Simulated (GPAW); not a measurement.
# Calculated records

```
Dielectric function and optical constants of SnS2 (Berndtite-2T)
1.0
     3.63900    0.00000    0.00000
    -1.81950    3.15147    0.00000
     0.00000    0.00000    5.86800
Sn S
1 2
Direct
  0.00000 0.00000 0.00000
  0.66667 0.33333 0.75000
  0.33333 0.66667 0.25000
# method: DFT, PBE, plane-wave PAW (GPAW data sets), scalar-relativistic, RPA, optical limit (and 2 further levels or steps)
# program: GPAW 26.7.0
# settings of one run: response mesh 10×10×6, line width 0.1 eV, local field cutoff 60 eV, cutoff 500 eV, RPA kernel
# cost: 3 runs, 3.9 min in all on 1 thread of Arm Neoverse N1, shared host (the runs of this entry)
# notes: The database entry behind the starting cell differs from later determinations by our own check (c about 0.5 % short). The mesh misses the corner K of the hexagonal zone, so gaps read from it can be too wide where band edges lie there. Excitons and phonon-assisted transitions are missing; PBE gaps are as a rule too small, which pulls the onset down and ε∞ up. Distinct maxima of Im ε, read by a parabola through the highest points, lie at 4.11 eV (12), 4.94 eV (14), 5.80 eV (13) and 6.46 eV (9.0) for E ∥ x. Spin-orbit coupling is left out although heavy atoms are present.
# electronic dielectric constant ε∞, mean over x, y and z (by symmetry where fewer were run) (RPA): 7.23
# main peak of Im epsilon, first axis: 4.94 eV
```

[Machine, clock and banner lines and Python warnings are left out of the logs.]

[Logs are printed without paths, hosts, clocks, repeated set-up lines and the standing remarks that a program may print on its own settings, such as how far it seeks lower states.]

[Hosts, paths, dates, database ids (printed as entryN), source tags and the programs' standing remarks are cut or masked in the printed files.]
